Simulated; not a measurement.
**Second-order optical response of AlAs**

How strongly does AlAs double the frequency of light?

Program: an electronic-structure code. Level of theory: DFT, PBE, plane-wave PAW, default files, scalar-relativistic, independent-particle optical response without local fields. Results are calculated unless marked as measured.

### Step 1. The structure

Symmetry: F-43m, No. 216, cubic system. Conventional cell: a = 5.661 Å, b = 5.661 Å, c = 5.661 Å, α = 90.00°, β = 90.00°, γ = 90.00°. Nearest to As lie 4 Al at 2.45 Å. Al has 4 As at 2.45 Å nearest. Farther neighbours are not listed.

### Step 2. Ground state and bands

First the ground state: is it a metal or has it a gap?

This step: DFT, PBE, plane-wave PAW, default files, scalar-relativistic, ground state.

File input.yaml:

```yaml
crystal:
  lattice:
    - [0.0, 2.8304, 2.8304]
    - [2.8304, 0.0, 2.8304]
    - [2.8304, 2.8304, 0.0]
  atoms:
    - { symbol: As, position: [0.75, 0.75, 0.75] }
    - { symbol: Al, position: [0.0, 0.0, 0.0] }
kpoints:
  mp_grid: { grid: [7, 7, 7] }
  band_path:
    path:
      - [[0.0, 0.0, 0.0], [0.5, 0.0, 0.5], [0.5, 0.25, 0.75], [0.375, 0.375, 0.75], [0.0, 0.0, 0.0], [0.5, 0.5, 0.5], [0.625, 0.25, 0.625], [0.5, 0.25, 0.75], [0.5, 0.5, 0.5], [0.375, 0.375, 0.75]]
      - [[0.625, 0.25, 0.625], [0.5, 0.0, 0.5]]
    npoints: 6
scf:
  occupations: { method: fermi_dirac, width: 0.05 }
  n_extra_bands: 6
hamiltonian:
  xc: pbe
  pseudopotentials: { kind: paw }
output:
  forces: true
  stress: true
  populations: true
  write_bands: true
  write_density: true
  write_potential: true
  elf: true
  volumetric_format: npy
```

Launch:

```
$ dft run input.yaml --threads 4 --pin off --max-ram 8192MiB --backend cpu --events-out ev --progress --plain --runs-dir out
```

Numbers of over 12 decimals in the logs are rounded to 6 here.

What it wrote:

```text
[...]
Crystal: 2 atoms, lattice volume = 45.350 Å³
Basis set: ecut = 420 eV, 893 PW (Γ), exchange–correlation on 54×54×54 points (8 copies of the dense FFT grid, shifted against one another)
Bands: 15, of which v1, the nominal top of the filled ones, is band 9 counted from 1 (8 counted from 0)
[...]
Space group: F-43m (ITA 216), of the structure as read, at distance tolerance 3.6e-5 Å
k-points: 20 of 343 (time reversal used)
[...]
preconditioner: auto → none  [insulator: Δε(μ)=1.530 eV  Ē_g=11.415 eV  σ=0.050 eV  W_gap=1.00  n_scr=14 (ndim 8)  ℏωp=15.6 eV  f_vac=0.006  D(μ)=0.00/eV (n_scr^D=0)  ε∞_Penn≈2.9]
[...]
SCF 1 converged in 6 iterations: F = -5394.598887 eV  dr2 = 7.71e-10
[...]
SCF converged after 6 iterations
Free energy (F): -5394.598887 eV
[...]
Fermi energy:    7.131431 eV
[...]
```

Run time: 1.7 s. Hardware: 4 threads of Intel Xeon 6975P-C (Granite Rapids), shared host; peak memory 0.49 GiB.

Numbers from this step:

* free energy: -5394.5989 eV
* Fermi energy: 7.131 eV
* gap by band count: 1.554 eV
* electrons: 18
* symmetry operations: 24
* pressure: 2.589 GPa
* volume: 45.35 Å³
* gap on the path: 1.444 eV
* least direct gap on the path: 2.054 eV

There is a gap, 1.44 eV on the path. The cell is left with a pressure of 2.6 GPa, as it stands unrelaxed at this level.

### Step 3. Spectrum

The spectrum is a sum over vertical transitions between filled and empty bands at the fixed density, so many empty bands are needed.

This step: DFT, PBE, plane-wave PAW, default files, scalar-relativistic, independent-particle optical response without local fields.

input.yaml, the sections that differ from step 2:

```yaml
kpoints:
  mp_grid: { grid: [7, 7, 7] }
scf:
  occupations: { method: fixed }
output:
  optics:
    e_range: [0, 20]
    de: 0.05
    sigma: 0.1
    nscf_kmesh: { grid: [8, 8, 8] }
    bands: { spectra_wanted_up_to: 20 }
# crystal, hamiltonian: as in step 2
```

What it wrote:

```text
[...]
Crystal: 2 atoms, lattice volume = 45.350 Å³
Basis set: ecut = 420 eV, 893 PW (Γ)
Bands: 13, of which v1, the nominal top of the filled ones, is band 9 counted from 1 (8 counted from 0)
Symmetry: 24 space group operations
[...]
k-points: 20 of 343 (time reversal used)
[...]
SCF iter   1: F=—  HF=-5394.599660 eV  |F-HF|=—  |Δ(HF+E_count)|=         —  Δρ=1.58e-3  dr2=2.09e-3  ethr=1.77e-3  ⟨swp⟩=4.8  Hψ=1340  notcnv=0  defer=34
[...]
SCF iter   7: F=-5394.598939 eV  HF=-5394.598939 eV  |F-HF|=9.09e-13  |Δ(HF+E_count)|=  7.07e-10  Δρ=1.62e-7  dr2=9.16e-12  ethr=1.00e-12  ⟨swp⟩=2.0  Hψ=1035  notcnv=0
SCF 1 converged in 7 iterations: F = -5394.598939 eV  dr2 = 9.16e-12
[...]
NSCF: frozen V_eff on 29 k-points
output.optics: what the bands over the 31 summed would add to eps1, eps2 and the energy-loss function is held between a lower and an upper bound (6 Lanczos steps). eps1, eps2 and their loss function (loss_summed_bands) are given on every row as the summed bands alone make them. Along an axis, on a row where the two bounds hold the loss function to about 1 % of the greater of itself and 0.5 % of |1/eps|, its cell (loss_completed) is given, with the completed eps1 and eps2 that it is formed of (a cell that is left empty reads nan in the table and null in the record). The two bounds hold it so along every axis on all 401 rows up to 20.000 eV. [rest of the remark cut]
SCF converged after 7 iterations
Free energy (F): -5394.598939 eV
[...]
Internal energy: -5394.598939 eV  (E = F + TS)
E sigma→0 (E₀):  -5394.598939 eV
Fermi energy:    6.368549 eV
[...]
--- Band table (eV; the first three rows and the last of 20) ---
  k-point 0: bands = [... 5 lower, -5.4950, 6.3685, 6.3685, 6.3685, 8.4224, 10.6710, 10.6710, 10.6710]
  k-point 1: bands = [... 5 lower, -5.2966, 4.6590, 6.1664, 6.1664, 9.2014, 11.0193, 11.0193, 11.2654]
  k-point 2: bands = [... 5 lower, -4.7638, 2.4867, 5.8069, 5.8069, 8.8799, 11.2936, 11.2936, 13.3445]
  k-point 19: bands = [... 5 lower, -3.5528, 1.2906, 2.9958, 4.0623, 9.8868, 11.9177, 12.7044, 13.1976]
```

Run time: 2.5 s. Hardware: 4 threads; peak memory 0.75 GiB; 8.8 s of CPU time.

Read-outs, printed or worked out from the files:

| Quantity | Value |
| --- | --- |
| electronic dielectric constant ε∞, mean over x, y and z (by symmetry where fewer were run) | 9.870 |
| absorption onset, first axis (α over 10⁴ cm⁻¹, or the direct gap if that lies higher) | 2.126 eV |
| main peak of Im epsilon, first axis | 4.248 eV |
| centre of weight of the strongest loss peak in the window | 16.24 eV |
| photocurrent from vertical transitions in a film 500 nm thick on a perfect mirror (two passes), AM1.5G, no front reflection, all carriers collected | 11.77 mA/cm² |
| least direct gap on the mesh | 2.054 eV |
| bands summed | 31 |
| spectra valid up to | 27.13 eV |
| program's estimate of the k-sum error in Im epsilon | 0.25 % |
| electrons in the f-sum | 8.525 |

The Im ε, any direction has structure finer than the step of the table below, so its rows give means over 0.5 eV, whole bins alone (the curve runs from 0 to 20 eV). Peaks (eV: height): 4.25: 43.4.

Table of Im ε, any direction by photon energy; means over each step:

```
photon energy (eV)  Im ε, any direction
               1.5                    0
               2.0                0.172
               2.5                0.979
               3.0                 6.61
               3.5                 11.5
               4.0                 26.2
               4.5                 25.0
               5.0                 12.7
               5.5                 13.0
               6.0                 7.95
               6.5                 5.78
               7.0                 4.31
               7.5                 3.33
               8.0                 2.84
               8.5                 2.10
               9.0                 1.76
               9.5                 1.42
              10.0                 1.13
              10.5                0.854
              11.0                0.632
              11.5                0.543
              12.0                0.440
              12.5                0.381
              13.0                0.330
              13.5                0.321
              14.0                0.303
              14.5                0.288
              15.0                0.304
              15.5                0.258
              16.0                0.205
              16.5                0.181
              17.0                0.165
              17.5                0.163
              18.0                0.190
              18.5                0.151
              19.0                0.122
              19.5                0.110
```

### Step 4. Second-order susceptibility

The static χ(2) follows from first-order wave functions by the 2n+1 theorem, local fields included.

This step: DFT, PBE, plane-wave PAW, default files, scalar-relativistic, static second-order response by perturbation theory.

input.yaml, the sections that differ from step 3:

```yaml
dielectric:
  raman: true
# crystal, kpoints, scf, hamiltonian: as in step 3
# output: removed
```

What it wrote:

```text
[...]
Crystal: 2 atoms, lattice volume = 45.350 Å³
Basis set: ecut = 420 eV, 893 PW (Γ), exchange–correlation on 54×54×54 points (8 copies of the dense FFT grid, shifted against one another)
Bands: 13, of which v1, the nominal top of the filled ones, is band 9 counted from 1 (8 counted from 0)
[...]
k-points: 64 of 343 (irreducible under 4 space group operations, time reversal used)
[...]
SCF 1 converged in 7 iterations: F = -5394.598887 eV  dr2 = 1.41e-11
[...]
DFPT response loops at Γ: preconditioner auto → none (the input reference at scf.mixing.eps_inf says where Resta's filter doesn't serve); β = 0.50; Broyden in place of MSR1
[...]
Bands: 10, of which v1, the nominal top of the filled ones, is band 9 counted from 1 (8 counted from 0)
k-points: 60
[...]
SCF 1 converged in 6 iterations: F = -5394.601095 eV  dr2 = 9.05e-13
[...]
SCF converged after 7 iterations
Free energy (F): -5394.598887 eV
[...]
Fermi energy:    6.368572 eV
[...]
ε∞ (high-frequency dielectric tensor):
[...]
solved inside a basis spanned on kpoints, on 8×8×8 k-points transformed towards the longest dipole: ε∞ is read to err by 2.9e-2, Z* by 1.6e-2 e (field_mesh: kpoints solves on kpoints); Z* is corrected for what the basis lacks
[...]
```

It took 20 s on 4 threads; peak memory 0.87 GiB; 73 s of CPU time.

Read-outs, printed or worked out from the files:

```
largest chi(2) component at low energy : 70.90 pm/V
```

Static second-order susceptibility; symmetry ties some of these components together. Chi2, by row:

```
component  χ(2) (pm/V)  d (pm/V)
      xyz        -70.9    -35.45
```

### Step 5. Summary of results

| Quantity | Value |
| --- | --- |
| gap on the path | 1.44 eV |
| least direct gap on the path | 2.05 eV |
| electronic dielectric constant ε∞, mean over x, y and z (by symmetry where fewer were run) (independent particles) | 9.87 |
| absorption onset, first axis (α over 10⁴ cm⁻¹, or the direct gap if that lies higher) | 2.13 eV |
| main peak of Im epsilon, first axis | 4.25 eV |
| centre of weight of the strongest loss peak in the window, first axis | 16.2 eV |
| photocurrent from vertical transitions in a film 500 nm thick on a perfect mirror (two passes), AM1.5G, no front reflection, all carriers collected | 11.8 mA/cm² |
| largest chi(2) component at low energy (second-order susceptibility) | 70.9 pm/V |

What this shows: The largest component at low energy is 70.9 pm/V. In the base spectrum excitons and phonon-assisted transitions are missing, and so are local fields; PBE gaps are as a rule too small, which pulls the onset down and ε∞ up. In the base run ε includes the program's bounded estimate of what the bands above those summed add.

[Logs are printed without paths, hosts, clocks, repeated set-up lines and the standing remarks that a program may print on its own settings, such as how far it seeks lower states.]

[Hosts, paths, dates, database ids (printed as entryN), source tags and the programs' standing remarks are cut or masked in the printed files.]
